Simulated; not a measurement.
# H_i (antibonding, by P) in BP (F-43m), charge +1, part 2 of 2

One charge state (+1) of a hydrogen interstitial in BP (F-43m), run in a cell of 54 host atoms with 1 H put in.

Plane-wave PAW DFT, r2SCAN; relaxation and single points of a defect supercell at fixed charge in a uniform background.

So far. Step 2 (Relaxation, r2SCAN): Among the atoms that came to bonding distance: B17–H55 1.28 Å (from 2.01).

### 3. Single point

Level of this step: plane-wave PAW DFT, r2SCAN; single point of a charged defect supercell on the structure relaxed with r2SCAN.

This run also reports how far each state near the gap is spread.

qp1.point/input.yaml reads:

```yaml
crystal:
  checkpoint: "../qp1.relax.run"
  host: checkpoint
total_charge: 1
basis:
  ecutwfc: 500
  xc_grid: 2
hamiltonian:
  xc: r2scan
kpoints:
  mp_grid: { grid: [2, 2, 2], shift: [0.5, 0.5, 0.5] }
scf:
  occupations: { method: fixed }
  max_iter: 60
output:
  forces: true
  eigenvalues: true
  charged_corrections:
    epsilon: 9.31
    static_epsilon: 9.42
    defect_position: [0.189277, 0.522611, 0.522611]
  eigenstates: { localisation: true }
  populations: true
  band_densities: [{ bands: [v1, v1] }, { bands: [c1, c1] }]
  write_density: true
  write_potential: true
  volumetric_format: npy
checkpoint:
  read: "../qp1.relax.run"
  write: "../qp1.point.run"
  compress: false
  write_wavefunctions: false
  write_every: 100000
```

On the command line:

```sh
> dft run input.yaml --threads 4 --pin off --max-ram 7536MiB --backend cpu --events-out ev --progress --plain --runs-dir out
```

Numbers of over 12 decimals in the logs are rounded to 6 here.

The program printed:

```text
[...]
crystal.checkpoint: the structure is that of <dir>, a `relax` run, at its step 13: its result, under r2scan at a charge of 1 e; 55 atoms read, 0 with a starting moment; crystal.structure_sha256 for this input is
[...]
Crystal: 55 atoms, lattice volume = 630.197 Å³
Basis set: ecut = 500 eV, 16049 PW (Γ), exchange–correlation on 144×144×144 points (8 copies of the dense FFT grid, shifted against one another)
Bands: 163, of which v1, the nominal top of the filled ones, is band 108 counted from 1 (107 counted from 0)
Symmetry: 1 space group operations
[...]
k-points: 4 of 8 (time reversal used)
[...]
SCF iter   1: F=—  HF=-24773.963879 eV  |F-HF|=—  |Δ(HF+E_count)|=         —  Δρ=6.38e-7  dr2=2.08e-9  dr2_τ=9.30e-11  ethr=3.06e-12  ⟨swp⟩=3.0  Hψ=1536  notcnv=0
[...]
SCF iter   2: F=-24773.963879 eV  HF=-24773.963879 eV  |F-HF|=5.75e-10  |Δ(HF+E_count)|=  9.20e-10  Δρ=3.79e-7  dr2=6.47e-10  dr2_τ=2.57e-11  ethr=1.00e-12  ⟨swp⟩=7.5  Hψ=2789  notcnv=0
SCF 1 converged in 2 iterations: F = -24773.963879 eV  dr2 = 6.47e-10
[...]
SCF converged after 2 iterations
Free energy (F): -24773.963879 eV
[...]
Internal energy: -24773.963879 eV  (E = F + TS)
E sigma→0 (E₀):  -24773.963879 eV
Fermi energy:    9.003168 eV
[...]
--- Forces (eV/Å), atoms counted from 1 ---
  atom   1  B     -0.00057277     0.00109694     0.00013662
  atom   2  P     -0.00076641     0.00068097     0.00001053
  [... 1 atom left out ...]
  atom   4  P     -0.00170203    -0.00120823     0.00407905
  [... 3 atoms left out ...]
  atom   8  P      0.00311752     0.00091153    -0.00080523
  [... 1 atom left out ...]
  atom  10  P      0.00694635     0.00188472     0.00577306
  atom  11  B     -0.00018498    -0.00075060    -0.00037001
  [... 3 atoms left out ...]
  atom  15  B     -0.00340217    -0.00057326     0.00128452
  [... 1 atom left out ...]
  atom  17  B     -0.00487999    -0.01298672    -0.01329077
  [... 11 atoms left out ...]
  atom  29  B     -0.00556231     0.00329398    -0.00191351
  [... 3 atoms left out ...]
  atom  33  B     -0.00176092    -0.00058032     0.00250283
  [... 12 atoms left out ...]
  atom  46  P     -0.00812530     0.00403607     0.00253518
  [... 8 atoms left out ...]
  atom  55  H      0.01021079    -0.01277367    -0.01577482
  max |Σ_I F_I| component: 3.42e-3 eV/Å
--- Charged-cell corrections in eV (Makov–Payne, q = +1.000 e, ε = 9.310 of the electrons, 9.420 with the ions) ---
[...]
E_corr1          = +0.260527  (monopole, q²α_M/2εL)
  F Makov-Payne    = n/a  (the rows are of the electrons' constant alone; dft place-levels tells what screens the charge)
[...]
--- Band table (eV) ---
[...]
[... further k-points left out ...]
--- Löwdin populations: 55 sites ---
  site symbol       q [e]
     0      B      3.6774
     1      P      4.2298
  [... 1 atom left out ...]
     3      P      4.2370
  [... 3 atoms left out ...]
     7      P      4.2386
  [... 1 atom left out ...]
     9      P      4.1044
    10      B      3.6799
  [... 3 atoms left out ...]
    14      B      3.6800
  [... 1 atom left out ...]
    16      B      3.5096
  [... 11 atoms left out ...]
    28      B      3.6952
  [... 3 atoms left out ...]
    32      B      3.6927
  [... 12 atoms left out ...]
    45      P      4.2089
  [... 8 atoms left out ...]
    54      H      0.9278
  spilling = 0.008444 (of n_electrons = 216.000000)
--- Band densities, each state counted as filled ---
  window                                       electrons  max residual (eV)  cut levels
  bands: [v1, v1]                               2.000000             3.1e-9           0
  bands: [c1, c1]                               2.000000             2.0e-5           0
```

Elapsed: 28 s, on 4 threads of Arm Neoverse V1, shared host; peak memory 2.6 GiB.

States next to the filling edge at the first k-point, on the run's own zero (eigenstates.tsv). The participation number counts the atoms that a state is spread over, of 55; bands count from 0.

| spin | band | energy (eV) | occupation | participation | largest share on | share |
| --- | --- | --- | --- | --- | --- | --- |
| both | 102 | 7.734 | 2.00 | 47.7 | B23 | 0.03 |
| both | 103 | 8.054 | 2.00 | 53.1 | B1 | 0.02 |
| both | 104 | 8.061 | 2.00 | 53.1 | B45 | 0.02 |
| both | 105 | 8.251 | 2.00 | 52.4 | B45 | 0.03 |
| both | 106 | 9.001 | 2.00 | 52.9 | B37 | 0.02 |
| both | 107 | 9.003 | 2.00 | 52.7 | B37 | 0.02 |
| both | 108 | 10.267 | 0.00 | 13.1 | P10 | 0.19 |
| both | 109 | 11.040 | 0.00 | 53.2 | P10 | 0.03 |
| both | 110 | 11.153 | 0.00 | 53.7 | P36 | 0.02 |
| both | 111 | 11.217 | 0.00 | 49.7 | P38 | 0.03 |
| both | 112 | 11.422 | 0.00 | 49.8 | B17 | 0.03 |

Under r2SCAN at the first k-point of a 2×2×2 shifted mesh, the highest filled state is spread over 53 of 55 atoms, and the lowest empty one, 1.26 eV above it, is spread over 13 of 55 atoms.

Valence electrons by atom (Löwdin), nearest atoms first, with the excess over far atoms of the same element, which can also hold differences between inequivalent host sites (the log counts sites from 0):

```
atom  distance from the centre (Å)  electrons  excess
 H55                          0.99      0.928       -
 P10                          1.56      4.104  -0.125
 B29                          2.06      3.695   0.016
 B33                          2.08      3.693   0.014
 B17                          2.20      3.510  -0.169
  P4                          2.20      4.237   0.008
  P8                          2.21      4.239   0.009
 P46                          2.28      4.209  -0.020
```

Smooth density of the highest filled band in the ab plane at fractional z = 0.523, through the centre, with atoms of P within 0.45 Å of it.

Ten steps, logarithmic in the rise over the least value, from '0' (0.00 × 1e-2 Å⁻³) to '9' (1.21 × 1e-2 Å⁻³), each cell a mean:
```
523568998633578998633467898
741346899851356899852246899
752012578862012578863012578
753100257763100367763000257
653100246664100256664100246
553211235554322235664322335
443333443455555544455555554
324555665335677876335678886
623566787524578998633678998
742455688642356899742457899
752133357652123478752133467
652001146664100256753001246
653210135664210246664200246
665433224555322235665332235
455566543445555544555555543
335678876334567875345667876
623568998623568998523568998
751246899741246899741346899
752012578852013578752012578
763100367763000257763100357
664200246653100246764200246
665322234554332235664321235
555555543445566544455445444
345677876335678886434567775
```
Columns run along a (9.6 Å), rows up along b (9.6 Å). Atoms in or near the plane, at fractional coordinates: P at (0.29, 0.57), P at (0.59, 0.25), P at (0.59, 0.58), P at (0.92, 0.92).

Smooth density of the lowest empty band in the ab plane at fractional z = 0.523, through the centre, with atoms of P within 0.45 Å of it.

Ten steps, logarithmic in the rise over the least value, from '_' (0.00 Å⁻³) to '@' (0.16 Å⁻³), each cell a mean:
```
..::::......__________..____..____________..::::::....
::::::........______............____________..::::__..
::::::::......................::..______....::::::....
::::::::::::......____..............____....::::::....
----::::::::::..______..............______..::::::....
--==--::--==--::______..::::::........____..::::::....
==++==::==++**==..____..::------::..::::......::--....
--++==--==####**--::--::..--====--::::::----::::::::..
::====--==##%%##--++**++==::::----::::::--====--::::::
::::--::--##%%##==##@@%%**++--........::::--==++--..::
::::....::++####==%%@@@@%%**++--........::--======::..
::::......--++++==**@@@@%%##**==::........::------::..
..::......::----::--**%%%%##**==::..____....::::::..__
....::..........____--++****++==::..____............__
__..::......________..::========::______..........____
__..............________....::::..____________....____
__..........__....______..::::..______________________
__........::..__________..--==--::....____........____
..........::::::..........::--==--::..................
__..........::::::..........::::::::................__
__....................................::::::::....____
..............................____....::::--::::..____
..::::..........................____..::::------::____
..::::::........__....______....______....::------....
```
Columns run along a (9.6 Å), rows up along b (9.6 Å). Atoms in or near the plane, at fractional coordinates: P at (0.29, 0.57), P at (0.59, 0.25), P at (0.59, 0.58), P at (0.92, 0.92).

Valence density in the ab plane at fractional z = 0.523, through the centre, with atoms of P within 0.45 Å of it. It is the smooth field of the valence electrons, not physical close to the nuclei.

Ten even steps from '0' (0.05 e/Å³) to '9' (0.68 e/Å³), each cell a mean:
```
631258999631258999631258999
841126889841126889741126889
741002689841012689741002689
631000257641000257631000257
321000023431000023421000023
211000011221111112221111111
111111232222223332222233332
222334676422356775322357775
422457999842258999632358998
631246987863236889741137899
731013587773113689841013689
631000247873101257641001357
321000024553100023431000123
221111112232111112221111112
222233332222223332222233332
322357775322346775322357775
632248999632248999632258999
841126889841126889841126889
841002689841012589852012689
641000257641000257741000257
431000023431000023431000023
221111111221111112221111112
222233332222233332222233332
322357775322357775322357876
```
Columns run along a (9.6 Å), rows up along b (9.6 Å). Atoms in or near the plane, at fractional coordinates: P at (0.29, 0.57), P at (0.59, 0.25), P at (0.59, 0.58), P at (0.92, 0.92).

From the caveats of place-levels on the r2SCAN run of this state at a 2×2×2 shifted mesh, each cut to its opening words:

- charge +1: it parts from the run at its places by a charge that spreads by about 2.4 Å along one vector (1.4 Å or more is wide), by its potential at epsilon 9.31, taken [...]

### 4. Results

```
charge                                                                 : +1
total moment                                                           : none, the run has no spin polarisation
energy gained in the first finished relaxation of this state as set up : 2.66 eV, from the start as set up
largest displacement from the places given at the start                : 0.99 Å
neighbours of H55                                                      : B 1.28, P 1.48, P 2.12, B 2.43, B 2.49, P 2.67, P 2.73 Å
highest filled state at the first k-point                              : spread over 53 of 55 atoms
lowest empty state at the first k-point                                : 1.26 eV above it, spread over 13 of 55 atoms
```

At charge +1 the cell relaxes by 2.66 eV from its start (a figure that depends in part on that start) in its first finished relaxation; after the last one (r2SCAN) atoms stand up to 0.99 Å from the places given at the start; at the first k-point the highest filled state is spread over 53 of 55 atoms and the lowest empty one lies 1.26 eV above it. place-levels (r2SCAN) holds charge +1 at 0 μB, and puts (+1/0) at 0.90 eV (no change of the lowest state) above the valence top, with a gap of 1.41 eV. The energy fell by 2.659 eV from the randomly displaced start; against the sites as typed, H55 ends farthest off, by 0.99 Å, once the mean shift is taken out. H55 ends 0.99 Å from where it was put, so the defect's name tells the start alone. Against a neutral run at the same places, place-levels reads the difference in charge as wide (2.38 Å where it is widest against the cell, wide from 1.36 Å); the carrier so read can be that of either run. Limits: r2SCAN makes the gap too small and tends to spread out bound carriers.

[Logs are printed without paths, hosts, clocks, repeated set-up lines and the standing remarks that a program may print on its own settings, such as how far it seeks lower states.]

[Hosts, paths, dates, database ids (printed as entryN), source tags and the programs' standing remarks are cut or masked in the printed files.]

[A defect's name tells the site on which it was built; relaxed atoms can leave that site.]

[For some hosts the program warned that the k-mesh of the response run may be too coarse for force constants and the static dielectric constant; such warnings are not shown here.]
